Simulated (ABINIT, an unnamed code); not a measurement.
# ScHO2 (R-3m): one GW calculation in two programs, part 3 of 3

At matched settings, how closely do two programs agree for ScHO2 (R-3m)?

ABINIT 10.8.3 and the unnamed code; PBEsol and many-body steps on it, plane waves. Known limits of the many-body steps: not at the basis limit.

So far. Step 6 (ABINIT, norm-conserving, contour deformation): Against G0W0 in ABINIT (4×4×4 mesh, 61 bands, screening to 141.5 eV, Godby-Needs plasmon pole), the gap moves by −0.021 eV. Step 7 (unnamed code, norm-conserving, Godby-Needs plasmon pole): Against G0W0 in ABINIT (4×4×4 mesh, 61 bands, screening to 141.5 eV, Godby-Needs plasmon pole), the gap moves by −0.008 eV.

**8. The unnamed code, PAW, contour deformation**

This step: G0W0 on PBEsol, plane waves, PAW.

input.yaml

```yaml
crystal:
  lattice:
    - [1.6165890435, 0.9333381194, 4.5309241552]
    - [-1.6165890435, 0.9333381194, 4.5309241552]
    - [0.0, -1.8666762389, 4.5309241552]
  atoms:
    - { symbol: Sc, position: [0.0, 0.0, 0.0] }
    - { symbol: H, position: [0.5, 0.5, 0.5] }
    - { symbol: O, position: [0.589701, 0.589701, 0.589701] }
    - { symbol: O, position: [0.410299, 0.410299, 0.410299] }
kpoints:
  mp_grid: { grid: [4, 4, 4] }
hamiltonian:
  xc: pbesol
scf:
  occupations: { method: fixed }
gw:
  n_empty_bands: 49
  ecut_chi: 141.5
  qp_bands: [v2, c2]
  qp_kpoints:
    - [0.5, 0.5, 0.5]
    - [0.5, 0.5, 0.0]
    - [0.25, 0.25, 0.0]
    - [0.0, 0.0, 0.0]
  screening: { model: contour_deformation }
```

Started as:

```bash
$ dft run input.yaml --threads 4 --pin off --max-ram 5529MiB --backend cpu --events-out ev --progress --plain --runs-dir out
```

Numbers of over 12 decimals in the logs are rounded to 6 here.

The program printed:

```text
[...]
Crystal: 4 atoms, lattice volume = 41.018 Å³
Basis set: ecut = 420 eV, 831 PW (Γ)
Bands: 16, of which v1, the nominal top of the filled ones, is band 12 counted from 1 (11 counted from 0)
Symmetry: 12 space group operations
[...]
k-points: 13 of 64
[...]
SCF iter   1: F=—  HF=-3254.174070 eV  |F-HF|=—  |Δ(HF+E_count)|=         —  Δρ=1.47e-2  dr2=7.81e-2  ethr=1.77e-3  ⟨swp⟩=3.2  Hψ=889  notcnv=0  defer=21
[...]
SCF iter   6: F=-3254.155539 eV  HF=-3254.155539 eV  |F-HF|=5.74e-8  |Δ(HF+E_count)|=   1.98e-6  Δρ=1.55e-5  dr2=5.45e-8  ethr=4.17e-10  ⟨swp⟩=5.0  Hψ=717  notcnv=0
SCF 1 converged in 6 iterations: F = -3254.155539 eV  dr2 = 5.45e-8
[...]
NSCF: frozen V_eff on 13 k-points
G₀W₀ screening: q 1/13
[... further progress lines ...]
[...]
SCF converged after 6 iterations
Free energy (F): -3254.155539 eV
[...]
Internal energy: -3254.155539 eV  (E = F + TS)
E sigma→0 (E₀):  -3254.155539 eV
Fermi energy:    5.686122 eV
[...]
--- Band table (eV; the first three rows and the last of 13) ---
  k-point 0: bands = [... 8 lower, 3.5542, 5.2368, 5.2368, 5.6566, 10.4013, 10.5648, 10.5648, 11.7906]
  k-point 1: bands = [... 8 lower, 3.7720, 3.8311, 4.9253, 5.6569, 10.2656, 10.9274, 11.2297, 13.0895]
  k-point 2: bands = [... 8 lower, 3.7301, 4.5206, 4.5408, 4.9948, 10.1008, 11.3162, 11.7046, 13.3804]
  k-point 12: bands = [... 8 lower, 3.2808, 3.2808, 5.6861, 5.6861, 10.5938, 10.5938, 11.3998, 12.8757]
--- G₀W₀: contour deformation, 6 samples at zero and on the imaginary axis and 1 off it, 64 q-points, 49 empty bands' worth ---
[...]
`?` marks the rows in doubt; gw_qp.tsv's column doubts and the gw_qp event give each row's grounds
[...]
0    11      5.2368   -25.9430     4.9785   -20.3947  0.7518     4.6624     4.6670  root
     0    12      5.6566   -25.8674     4.4606   -20.9899  0.7613     5.2376     5.2398  root
     0    13     10.4013    -8.8502    -5.4962   -16.2198  0.7777    12.3367    12.2746  root
     0    14     10.5648   -10.5338    -6.2137   -19.0734  0.7617    12.9998    12.8907  root ?
     3    11      4.8124   -25.3928     4.9091   -19.8939  0.7495     4.2174     4.2227  root
     3    12      5.4597   -25.9140     4.5737   -20.8951  0.7578     5.0117     5.0144  root
     3    13     10.0590    -9.8997    -5.5658   -17.5524  0.7756    12.2207    12.1459  root
     3    14     11.1850   -11.4296    -6.1434   -19.8367  0.7485    13.5673    13.4488  root ?
     6    11      4.5191   -25.5373     5.0973   -19.7621  0.7470     3.8337     3.8411  root
     6    12      5.0840   -25.5903     4.5970   -20.4815  0.7565     4.5684     4.5721  root
     6    13      9.7406    -9.9614    -5.3070   -17.2880  0.7801    11.8248    11.7601  root
     6    14     11.4213   -11.2068    -6.6763   -20.2510  0.7403    13.9353    13.7892  root ?
    12    11      5.6861   -26.3407     4.9086   -20.9266  0.7539     5.1772     5.1806  root
    12    12      5.6861   -26.3407     4.9086   -20.9266  0.7539     5.1772     5.1806  root
    12    13     10.5938   -10.5721    -6.2563   -19.1646  0.7605    13.0415    12.9301  root ?
    12    14     10.5938   -10.5721    -6.2563   -19.1646  0.7605    13.0415    12.9301  root ?
```

Elapsed: 8.1 s, on 4 threads of Arm Neoverse N1, shared host; peak memory 0.31 GiB; 29 s of CPU time.

This step gave:

```
G0W0 gap on the mesh           : 6.520 eV
starting gap on the mesh       : 4.054 eV
Z at the valence top           : 0.7613
Z at the conduction bottom     : 0.7801
k of the valence top           : 0, 0, 0
k of the conduction bottom     : 0, -0.5, -0.5
gap by the linearised equation : 6.587 eV
```

Against G0W0 in ABINIT (4×4×4 mesh, 61 bands, screening to 141.5 eV, contour deformation), the gap moves by −0.088 eV.

**9. The unnamed code, norm-conserving, contour deformation**

This step: G0W0 on PBEsol, plane waves, norm-conserving pseudopotentials.

input.yaml: that of step 8 with these lines changed.

```diff
@@ -14,2 +14,3 @@
   xc: pbesol
+  pseudopotentials: { kind: nc, accuracy: standard }
 scf:
@@ -26 +27,4 @@
   screening: { model: contour_deformation }
+  pair_densities: pseudo
+basis:
+  ecutwfc: 979.61
```

The program printed:

```text
[...]
Crystal: 4 atoms, lattice volume = 41.018 Å³
Basis set: ecut = 979.61 eV, 2831 PW (Γ)
Bands: 16, of which v1, the nominal top of the filled ones, is band 12 counted from 1 (11 counted from 0)
Symmetry: 12 space group operations
[...]
k-points: 13 of 64
[...]
6    14     11.4205   -10.0961    -6.3833   -18.7747  0.7424    13.8501    13.7158  root ?
    12    11      5.6675   -25.4585     4.9302   -19.9486  0.7550     5.0834     5.0879  root
    12    12      5.6675   -25.4585     4.9302   -19.9486  0.7550     5.0834     5.0879  root
    12    13     10.5943    -9.5957    -5.9878   -17.8471  0.7623    12.9606    12.8579  root ?
    12    14     10.5943    -9.5957    -5.9878   -17.8471  0.7623    12.9606    12.8579  root ?
[key lines of the parts left out:]
SCF converged after 9 iterations
Free energy (F): -2233.973506 eV
Fermi energy:    5.667536 eV
```

The job ended after 19 s (4 threads; peak memory 0.39 GiB; 74 s of CPU time).

This step gave:

* G0W0 gap on the mesh: 6.561 eV
* starting gap on the mesh: 4.069 eV
* k of the valence top: 0, 0, 0
* k of the conduction bottom: 0, -0.5, -0.5
* gap by the linearised equation: 6.624 eV

Against G0W0 in ABINIT (4×4×4 mesh, 61 bands, screening to 141.5 eV, contour deformation), the gap moves by −0.047 eV.

**10. The runs together**

Times are wall times on the hardware named with each run, good to a factor of about two.

| run | mesh | bands | screening cutoff (eV) | DFT gap (eV) | gap on the mesh (eV) | direct (eV) | ε∞ used | time |
| --- | --- | --- | --- | --- | --- | --- | --- | --- |
| ABINIT, norm-conserving, Godby-Needs plasmon pole | 4×4×4 | 61 | 141.5 | 4.075 | 6.629 | 7.159 | 3.92 | - |
| ABINIT, norm-conserving, contour deformation | 4×4×4 | 61 | 141.5 | 4.075 | 6.608 | 7.130 | 3.94 | - |
| unnamed code, norm-conserving, Godby-Needs plasmon pole | 4×4×4 | 61 | 141.5 | 4.069 | 6.621 | - | 3.93 | 19 s |
| unnamed code, PAW, contour deformation | 4×4×4 | 61 | 141.5 | 4.054 | 6.520 | - | 3.96 | 8.1 s |
| unnamed code, norm-conserving, contour deformation | 4×4×4 | 61 | 141.5 | 4.069 | 6.561 | - | 3.93 | 19 s |

**11. Results**

```yaml
abinit_norm_conserving_godby_needs_plasmon_pole: 6.629 eV
abinit_norm_conserving_contour_deformation: 6.608 eV
dft_norm_conserving_godby_needs_plasmon_pole: 6.621 eV
dft_paw_contour_deformation: 6.520 eV
dft_norm_conserving_contour_deformation: 6.561 eV
known_limits: not at the basis limit
```

unnamed code, norm-conserving, Godby-Needs plasmon pole lies −0.008 eV from ABINIT, norm-conserving, Godby-Needs plasmon pole; the starts differ by −0.006 eV and the shifts by −0.002 eV. The unnamed code solves the quasiparticle equation for its root while ABINIT linearises it; linearised, the unnamed code gives 6.642 eV, +0.013 eV from ABINIT. The unnamed code, PAW, contour deformation lies −0.088 eV from ABINIT, norm-conserving, contour deformation; the starts differ by −0.021 eV and the shifts by −0.067 eV. The unnamed code solves the quasiparticle equation for its root while ABINIT linearises it; linearised, the unnamed code gives 6.587 eV, −0.021 eV from ABINIT. The unnamed code, norm-conserving, contour deformation lies −0.047 eV from ABINIT, norm-conserving, contour deformation; the starts differ by −0.006 eV and the shifts by −0.041 eV. The unnamed code solves the quasiparticle equation for its root while ABINIT linearises it; linearised, the unnamed code gives 6.624 eV, +0.016 eV from ABINIT. Rows with PAW differ in potentials and in the treatment of core-valence exchange; only pairs with norm-conserving files and the same frequency model test the programs themselves. The unnamed code builds its density on the GW mesh itself and its time holds the whole chain; ABINIT read a density from a denser mesh. Bands and cutoff are finite, so the gap is not at the basis limit. The miss can reach some tenths of an eV and take either sign; the mesh is an error of its own. A denser mesh or path gives a starting gap of 3.96 eV: the GW mesh misses a band edge, so its gaps are not the fundamental one.

[Paths, hosts, dates, memory and timing lines, banners, echoed tables and standing remarks are left out of the program output.]

[Logs are printed without paths, hosts, clocks, repeated set-up lines and the standing remarks that a program may print on its own settings, such as how far it seeks lower states.]

[Runs of the session that timed out or met a known fault of the program may be left out.]

[Hosts, paths, dates, database ids (printed as entryN), source tags and the programs' standing remarks are cut or masked in the printed files.]

[G0W0 gaps are taken among the corrected bands and points alone; a level outside them can change the order at an edge.]

[Where the unnamed code stands beside ABINIT at settings called matched, ABINIT's density can come from a denser mesh and the files from another edition; pairs whose starting gaps differed by over 0.03 eV were left out, so agreement reads better than it is.]
